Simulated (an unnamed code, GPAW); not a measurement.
# Optical response of a layer of CaI2 (model structure), part 2 of 2

A sheet has no bulk dielectric constant, so the results for CaI2 (model structure) are given per area. The structure is a model built here, which may or may not match a known phase. The cell is first relaxed with the unnamed code.

GPAW 26.7.0; DFT, PBE, plane-wave PAW (GPAW data sets), scalar-relativistic, RPA, optical limit.

So far: The starting structure; Relaxation.

## (3) Ground state

First the ground state: is it a metal or has it a gap?

This step: DFT, PBE, plane-wave PAW (GPAW data sets), scalar-relativistic, ground state (GPAW 26.7.0).

The cell differs from the one that the last finished run ended in (c 31.197 → 19.440 Å).

gs.py reads:

```python
from ase import Atoms
from ase.dft.bandgap import bandgap
from gpaw import GPAW, PW, FermiDirac

atoms = Atoms(['I', 'I', 'Ca'],
              cell=[[4.540726583421, 0.000000003001, 0.000000000000],
                    [-2.270363294310, 3.932384571381, 0.000000000000],
                    [0.000000000000, 0.000000000000, 19.440000000000]],
              scaled_positions=[[0.000000000000, 0.000000000000, 0.590743119700],
                                [0.666666666667, 0.333333333333, 0.409256880300],
                                [0.333333333333, 0.666666666667, 0.500000000000]],
              pbc=[True, True, False])
atoms.calc = GPAW(mode=PW(450), xc='PBE', kpts={'size': (6, 6, 1), 'gamma': True},
                  occupations=FermiDirac(0.05), maxiter=150, txt='gs.txt')
print('energy (eV)', atoms.get_potential_energy())
print('Fermi level (eV)', atoms.calc.get_fermi_level())
print('valence electrons', atoms.calc.get_number_of_electrons())
print('gap (eV)', bandgap(atoms.calc, output=None)[0])
print('direct gap (eV)', bandgap(atoms.calc, direct=True, output=None)[0])
atoms.calc.write('gs.gpw')
```

The run is started by

```sh
$ OMP_NUM_THREADS=1 python gs.py
```

Numbers of over 12 decimals in the logs are rounded to 6 here.

Log:

```text
__  _  _
 | _ |_)|_||  |
 |__||  | ||/\| - 26.7.0

Versions:
  Python: 3.12.14
  ASE:    3.29.0
  Numpy:  2.5.5
  Scipy:  1.18.1
  Libxc:  7.0.0

Input parameters:
  mode=PW(ecut=450.000000),
  kpts=MonkhorstPack(size=(6, 6, 1), gamma=True),
  maxiter=150,
  occupations=Occupations(name='fermi-dirac', width=0.05, fixmagmom=False),
  xc=XC(name='PBE')

Diagonalizing LCAO Hamiltonian
Converting LCAO to pw mode

       I
         Ca

             I

Atoms  # Å, Bohr magnetons
|   | symbol |         x |        y |         z |    initial magnetic moments |
| 0 |      I |  0.000000 | 0.000000 | 11.484046 | ( 0.0000,  0.0000,  0.0000) |
| 1 |      I |  2.270363 | 1.310795 |  7.955954 | ( 0.0000,  0.0000,  0.0000) |
| 2 |     Ca | -0.000000 | 2.621590 |  9.720000 | ( 0.0000,  0.0000,  0.0000) |

Unit cell  # Å
| periodic |         x |        y |         z |   lengths |     angles |
|      yes |  4.540727 | 0.000000 |  0.000000 |  4.540727 |  90.000000 |
|      yes | -2.270363 | 3.932385 |  0.000000 |  4.540727 |  90.000000 |
|       no |  0.000000 | 0.000000 | 19.440000 | 19.440000 | 120.000000 |

Number of symmetries: 6
Symmetry operations  # r_c * U_cc + t_c -> r_c
|   | kind |            matrix            |
| 0 |  σ   |  1, 1, 0,  0,-1, 0,  0, 0, 1 |
| 1 |  E   |  1, 0, 0,  0, 1, 0,  0, 0, 1 |
| 2 |  C3  |  0, 1, 0, -1,-1, 0,  0, 0, 1 |
| 3 |  σ   |  0,-1, 0, -1, 0, 0,  0, 0, 1 |
| 4 |  σ   | -1, 0, 0,  1, 1, 0,  0, 0, 1 |
| 5 |  C3  | -1,-1, 0,  1, 0, 0,  0, 0, 1 |

BZ-sampling:
  Number of BZ points: 36
  Number of IBZ points: 7

  Monkhorst-Pack size: [6, 6, 1]
  Monkhorst-Pack shift: [0.083333, 0.083333, 0.0]

K-points  # in reciprocal-cell coordinates
|   |                                coordinates |     weight |
| 0 | (  0.00000000,   0.00000000,   0.00000000) | 0.02777778 |
| 1 | (  0.16666667,   0.00000000,   0.00000000) | 0.16666667 |
| 2 | (  0.33333333,  -0.16666667,   0.00000000) | 0.16666667 |
| 3 | (  0.33333333,   0.00000000,   0.00000000) | 0.16666667 |
| 4 | (  0.33333333,   0.33333333,   0.00000000) | 0.05555556 |
| 5 | (  0.50000000,   0.33333333,   0.00000000) | 0.33333333 |
| 6 | (  0.50000000,   0.50000000,   0.00000000) | 0.08333333 |

Plane wave coefficients: 7542
Cutoff: 450.000000 eV

Spin-components: 1 (collinear spins)
Bands:           13
Projectors:      15
Spin-degeneracy: 2
Datatype:        complex128

Parallelization:
  kpt:    1
  domain: 1
  band:   1

Density:
  Valence electrons: 24.0
  Components: 1
  Grid points: [24 24 96]
  Charge: 0.0  # |e|

Potential:
  Grid points: [24 24 96]

species:
  I:
    name:    Iodine
    id:
    Z:       53.0
    valence: 7
    core:    46
    charge:  0.0  # [|e|]
    compensation charges:
      type: gauss
      rc: 0.37  # [Å]
      lmax: 2
    cutoffs:
      filter: 2.06  # [Å]
      core: 2.90  # [Å]
    projectors
    | kind |    occ | energy [eV] | rcut [Å] |
    |   5s |  2.000 |     -17.382 |    1.164 |
    |   5p |  5.000 |      -7.088 |    1.164 |
    |    s |        |       9.829 |    1.164 |
    |    p |        |      20.123 |    1.164 |
    |    d |        |       0.000 |    1.164 |

    Using partial waves for I as LCAO basis

  Ca:
    name:    Calcium
    id:
    Z:       20.0
    valence: 10
    core:    10
    charge:  0.0  # [|e|]
    compensation charges:
      type: gauss
      rc: 0.37  # [Å]
      lmax: 2
    cutoffs:
      filter: 2.10  # [Å]
      core: 1.17  # [Å]
    projectors
    | kind |    occ | energy [eV] | rcut [Å] |
    |   3s |  2.000 |     -47.086 |    1.175 |
    |   4s |  2.000 |      -3.766 |    1.175 |
    |   3p |  6.000 |     -28.008 |    1.154 |
    |    p |        |      -0.797 |    1.154 |
    |    d |        |       0.000 |    0.937 |

    Using partial waves for Ca as LCAO basis

Reference energy: -405592.460565  # eV

eigensolver:
  PPCG
  Converge bands: occupied
  niter=2

density mixing:
  MSR1-Mixer
  Pratt-step length: 0.05
  Maximum mixing coefficient: 0.75
  Old densities: 10
  SVD Regularization: 0.005
  Good broyden scale: 1.0
  Trust region scale: 1.0
  Backstep threshold: 4.0
  History deletion threshold: 6.0
  Fourier metric: weight=20.0, sigma=0.015

occupation numbers:
  Fermi-Dirac:
    width: 0.0500  # eV

poisson solver:
  ecut: 3600.000000  # eV

xc functional:
  name: PBE with 2 nearest neighbor stencil

convergence criteria:
- Maximum [total energy] change in last 3 cyles: 0.0005 eV / valence electron
- Maximum integral of absolute [dens]ity change: 0.0001 electrons / valence electron
- Maximum integral of absolute [eigenst]ate change: 4e-08 eV^2 / valence electron
maximum number of iterations: 150

SCF iterations
|iter     |      energy | eigst |  dens |
|iter:   1||   -9.768880 | -0.10 |       |
|iter:   2||   -9.906687 | -1.09 | -1.35 |
|iter:   3||   -9.967544 | -1.92 | -1.38 |
|iter:   4||   -9.974245 | -2.71 | -1.52 |
|iter:   5||   -9.974476c| -3.65 | -1.78 |
|iter:   6||   -9.966499c| -3.48 | -1.94 |
|iter:   7||   -9.963969c| -3.87 | -2.23 |
|iter:   8||   -9.963609c| -4.36 | -2.62 |
|iter:   9||   -9.963620c| -5.30 | -3.58 |
|iter:  10||   -9.963621c| -6.56 | -4.05c|
|iter:  11||   -9.963620c| -7.45c| -4.45c|

Converged in 11 steps
Energy contributions relative to reference atoms: (reference = -405592.460565)

Energy contributions:
  Kinetic:          14.403143
  Coulomb:         -12.956737
  Zero:             -0.553786
  External:          0.000000
  Xc:              -10.856241
  Entropy:          -0.000000
  Spinorbit:         0.000000
  ----------------------------
  Free energy:      -9.963620
  Extrapolated:     -9.963620

dipole moment: (-11.422332, -19.064413, 0.000172)  # |e|*Ang

Fermi level: -1.355
Eigenvalues  # (at kpt = [0.000, 0.000, 0.000])
| band index |      eig [eV] | occ [0-2] |
|          0 |       -43.501 |     2.000 |
|        ... |               |           |
|          4 |       -14.841 |     2.000 |
|          5 |       -14.530 |     2.000 |
|          6 |        -5.672 |     2.000 |
|          7 |        -4.440 |     2.000 |
|          8 |        -4.440 |     2.000 |
|          9 |        -4.119 |     2.000 |
|         10 |        -3.820 |     2.000 |
|         11 |        -3.820 |     2.000 |
|         12 |         0.700 |     0.000 |

Gap: 3.930 eV
Transition (v -> c):
  (s=0, k=0, n=11, [0.00, 0.00, 0.00]) -> (s=0, k=6, n=12, [0.50, 0.50, 0.00])
Direct/indirect transitions are different
Direct gap: 4.412 eV
Transition at: (s=0, k=3, n=11, [0.33, 0.00, 0.00])
vacuum-level: 2.927  # V

--- standard output ---
energy (eV) -9.963620
Fermi level (eV) -1.354734
valence electrons 24.0
gap (eV) 3.929750
direct gap (eV) 4.411764
```

Numbers from this step:

| Quantity | Value |
| --- | --- |
| energy | -9.964 eV |
| Fermi energy | -1.355 eV |
| gap on the k-mesh | 3.930 eV |
| direct gap on the mesh | 4.412 eV |
| electrons | 24 |

There is a gap, 3.93 eV on this mesh (points off the mesh can give less), so no carriers' term is needed.

## (4) Bands for the response

The response needs many more empty bands than the density does.

This step: DFT, PBE, plane-wave PAW (GPAW data sets), scalar-relativistic, bands at fixed density (GPAW 26.7.0).

nscf.py reads:

```python
from ase.dft.bandgap import bandgap
from gpaw import GPAW, FermiDirac

calc = GPAW('gs.gpw').fixed_density(kpts={'size': (18, 18, 1), 'gamma': True}, nbands=67, convergence={'bands': 61},
                                    occupations=FermiDirac(0.001), txt='nscf.txt')
print('gap (eV)', bandgap(calc, output=None)[0])
print('direct gap (eV)', bandgap(calc, direct=True, output=None)[0])
print('top band over the Fermi level (eV)', min(calc.get_eigenvalues(kpt=k)[60] for k in range(len(calc.get_ibz_k_points()))) - calc.get_fermi_level())
calc.write('full.gpw', mode='all')
```

The run is started by

```sh
$ OMP_NUM_THREADS=1 python nscf.py
```

Log:

```text
Diagonalizing LCAO Hamiltonian
Converting LCAO to pw mode
convergence criteria:
- Maximum integral of absolute [eigenst]ate change: 4e-08 eV^2 / valence electron
maximum number of iterations: 150

SCF iterations
|iter     |      energy | eigst |  dens |
|iter:   1||             | +3.70 |       |
|iter:   2||             | +2.29 |       |
|iter:   3||             | +1.21 |       |
|iter:   4||             | -0.12 |       |
|iter:   5||             | -1.16 |       |
|iter:   6||             | -1.94 |       |
|iter:   7||             | -2.54 |       |
|iter:   8||             | -3.18 |       |
|iter:   9||             | -3.80 |       |
|iter:  10||             | -4.49 |       |
|iter:  11||             | -5.15 |       |
|iter:  12||             | -5.82 |       |
|iter:  13||             | -6.42 |       |
|iter:  14||             | -6.96 |       |
|iter:  15||             | -7.35 |       |
|iter:  16||             | -7.57c|       |
SCF steps: 16
  __  _  _
 | _ |_)|_||  |
 |__||  | ||/\| - 26.7.0

Versions:
  Python: 3.12.14
  ASE:    3.29.0
  Numpy:  2.5.5
  Scipy:  1.18.1
  Libxc:  7.0.0

Input parameters:
  mode=PW(ecut=450.000000),
  convergence={'bands': 61},
  gpts=array([24, 24, 96]),
  kpts=MonkhorstPack(size=(18, 18, 1), gamma=True),
  maxiter=150,
  nbands=67,
  occupations=Occupations(name='fermi-dirac', width=0.001, fixmagmom=False),
  parallel={},
  xc=XC(name='PBE')

--- standard output ---
gap (eV) 3.929555
direct gap (eV) 4.411636
top band over the Fermi level (eV) 15.041869
```

## (5) Dielectric function, RPA

Transitions between filled and empty bands, summed over the zone, give the optical response, so mesh, band count and broadening shape it.

The induced potential is part of this response.

This step: DFT, PBE, plane-wave PAW (GPAW data sets), scalar-relativistic, RPA, optical limit (GPAW 26.7.0).

df.py reads:

```python
from gpaw.response.df import DielectricFunction

df = DielectricFunction('full.gpw', frequencies={'type': 'nonlinear', 'domega0': 0.03, 'omega2': 8},
                        ecut=50,
                        eta=0.2,
                        nbands=61,
                        truncation='2D',
                        txt='df.txt')
for direction in ['x', 'z']:
    df.get_polarizability(xc='RPA', direction=direction, filename=f'df_{direction}.csv')
```

The run is started by

```sh
$ OMP_NUM_THREADS=1 python df.py
```

Log:

```text
Using integrator: PointIntegrator
NonLinearFrequencyDescriptor(from 0.000 to 59.487 eV, 487 points)
Nonperiodic BCs:  [False False  True]
Using integrator: PointIntegrator
NonLinearFrequencyDescriptor(from 0.000 to 59.487 eV, 487 points)
Nonperiodic BCs:  [False False  True]

Calculating chi0 body with:
    Ground state adapter containing:
    Number of spins: 1
    Number of kpoints: 324
    Number of irreducible kpoints: 37
    Number of completely occupied states: 12
    Number of partially occupied states: 12

    Linear response parametrization:
    q_c: [0.0, 0.0, 0.0]
    Number of frequency points: 487
    Planewave cutoff: 50.0
    Number of bands: 61
    Number of planewaves: 305
    Broadening (eta): 0.2

Integrating chi0 body.

Symmetries of q_c:
    Direct symmetries (Uq -> q): 6
    Indirect symmetries (TUq -> q): 6
In total 12 allowed symmetries.

37 groups of equivalent kpoints. 88.580247% reduction.

Integral kind: spectral function

Calculating chi0 optical extensions with:
    Ground state adapter containing:
    Number of spins: 1
    Number of kpoints: 324
    Number of irreducible kpoints: 37
    Number of completely occupied states: 12
    Number of partially occupied states: 12

    Linear response parametrization:
    Number of frequency points: 487
    Planewave cutoff: 50.0
    Number of bands: 61
    Number of planewaves: 305
    Broadening (eta): 0.2
Integrating chi0 head and wings.

Symmetries of q_c:
    Direct symmetries (Uq -> q): 6
    Indirect symmetries (TUq -> q): 6
In total 12 allowed symmetries.

37 groups of equivalent kpoints. 88.580247% reduction.

Integral kind: spectral function wings
```

Numbers from this step:

| Item | Value |
| --- | --- |
| static polarisability along x | 1.338 Å |
| strongest absorbance peak | 6.990 eV |
| peak absorbance | 10.29 % |

Some rows of df_x.csv (energy; Re and Im without local fields; Re and Im with them):

```text
0.000000, 1.746024, 0.000000, 1.338169, 0.000000
0.460735, 1.755058, 0.007936, 1.344456, 0.005520
0.943989, 1.784771, 0.016982, 1.365110, 0.011791
1.451455, 1.841366, 0.028328, 1.404349, 0.019603
1.984998, 1.936243, 0.044253, 1.469840, 0.030449
2.546682, 2.092056, 0.070025, 1.576619, 0.047742
3.138794, 2.361293, 0.121504, 1.758929, 0.081531
3.763875, 2.906361, 0.275845, 2.119941, 0.178934
4.424758, 4.213529, 1.804634, 3.003260, 1.064291
5.124608, 2.156849, 2.426533, 1.690629, 1.759250
5.866977, 1.948081, 3.329827, 1.604417, 2.139355
6.655862, 0.362379, 3.622698, 0.749750, 2.635645
7.495775, -0.613426, 2.410955, -0.362694, 2.012952
8.391833, -0.640310, 1.809500, -0.434386, 1.317361
9.349861, -0.635827, 1.766041, -0.138679, 1.143659
10.376517, -1.163515, 1.252038, -0.473640, 1.226080
11.479449, -0.967834, 0.729550, -0.615111, 0.833349
12.667487, -0.644362, 0.549753, -0.393298, 0.488727
13.950874, -0.606011, 0.394274, -0.361812, 0.464577
```

The absorbance of the free sheet, E ∥ x has structure finer than the step of the table below, so its rows give means over 0.5 eV, whole bins alone (the curve runs from 0 to 15.0 eV). Peaks (eV: height): 6.99: 10.3, 10.24: 7.74.

Values under the direct gap are tails of Lorentzian lines. Table of absorbance of the free sheet, E ∥ x by photon energy; means over each step:

photon energy (eV), absorbance of the free sheet, E ∥ x (%) and a bar:
```
      0.5        0.0 
      1.0        0.0 
      1.5        0.0 
      2.0        0.0 
      2.5        0.1 
      3.0        0.1 
      3.5        0.3 #
      4.0        0.8 ##
      4.5        3.8 ###########
      5.0        5.5 ################
      5.5        6.1 ##################
      6.0        7.9 #######################
      6.5        9.4 ############################
      7.0       10.2 ##############################
      7.5        8.7 ##########################
      8.0        7.3 ######################
      8.5        6.2 ##################
      9.0        6.0 ##################
      9.5        6.6 ###################
     10.0        7.3 ######################
     10.5        7.0 #####################
     11.0        6.7 ####################
     11.5        5.6 #################
     12.0        4.5 #############
     12.5        3.9 ###########
     13.0        4.1 ############
     13.5        4.2 #############
     14.0        3.9 ###########
     14.5        3.8 ###########
```

Values under the direct gap are tails of Lorentzian lines. The Im polarisability per area by photon energy; read off at these points:

```tsv
photon energy (eV)	E ∥ x (Å)	E ∥ z (Å)
0.00	0	0
0.50	0.00600	4.3e-4
1.00	0.0126	8.7e-4
1.50	0.0205	0.00135
2.00	0.0308	0.00187
2.50	0.0459	0.00249
3.00	0.0712	0.00325
3.50	0.123	0.00428
4.00	0.280	0.00597
4.50	1.40	0.0107
4.75	2.01	0.0151
5.00	1.82	0.0205
5.50	1.87	0.0485
6.00	2.31	0.0636
6.50	2.50	0.0709
6.71	2.64	0.0706
7.00	2.58	0.0885
7.50	2.01	0.129
8.00	1.57	0.150
8.50	1.22	0.202
9.00	1.11	0.237
9.50	1.16	0.186
10.00	1.24	0.194
10.50	1.10	0.205
11.00	1.06	0.257
11.50	0.824	0.397
12.00	0.608	0.477
12.50	0.501	0.460
13.00	0.512	0.526
13.50	0.517	0.556
14.00	0.455	0.519
14.50	0.419	0.551
```

Table of Re polarisability per area by photon energy:

```tsv
photon energy (eV)	E ∥ x (Å)	E ∥ z (Å)
0.0	1.34	0.378
0.5	1.35	0.379
1.0	1.37	0.381
1.5	1.41	0.383
2.0	1.47	0.387
2.5	1.57	0.393
3.0	1.71	0.400
3.5	1.93	0.409
4.0	2.36	0.422
4.5	2.99	0.439
5.0	1.77	0.459
5.5	1.75	0.475
6.0	1.48	0.481
6.5	1.02	0.481
7.0	0.181	0.515
7.5	-0.365	0.527
8.0	-0.425	0.517
8.5	-0.418	0.547
9.0	-0.190	0.463
9.5	-0.145	0.469
10.0	-0.200	0.514
10.5	-0.510	0.556
11.0	-0.552	0.613
11.5	-0.617	0.632
12.0	-0.557	0.522
12.5	-0.442	0.496
13.0	-0.337	0.482
13.5	-0.353	0.399
14.0	-0.359	0.372
14.5	-0.273	0.373
```

## (6) Outcome

```yaml
static_polarisability_along_x: 1.34 Å
strongest_absorbance_peak: 6.99 eV
peak_absorbance: 10.3 %
```

**Reading.** At this level (PBE, RPA) the CaI2 sheet has a static in-plane polarisability of 1.34 Å and absorbs 0.1 % of green light at normal incidence. In the base run the highest peak of the absorbance is 10.3 % of normally incident light, at 6.99 eV (E ∥ x, up to 15 eV). On the mesh the gap is 3.93 eV and the least direct gap 4.41 eV, so on this mesh the band edges lie at different points. Excitons and phonon-assisted transitions are missing; PBE gaps are as a rule too small, which pulls the onset down and the polarisability up. Spin-orbit coupling is left out although heavy atoms are present. The sum runs over mesh points, so small or evenly spaced maxima can still be ripples of the mesh. The curves end at 15 eV, about where the summed bands run out. GPAW gives the polarisability directly, with the Coulomb interaction cut off across the sheet.

[Machine, clock and banner lines and Python warnings are left out of the logs.]

[Logs are printed without paths, hosts, clocks, repeated set-up lines and the standing remarks that a program may print on its own settings, such as how far it seeks lower states.]

[Hosts, paths, dates, database ids (printed as entryN), source tags and the programs' standing remarks are cut or masked in the printed files.]
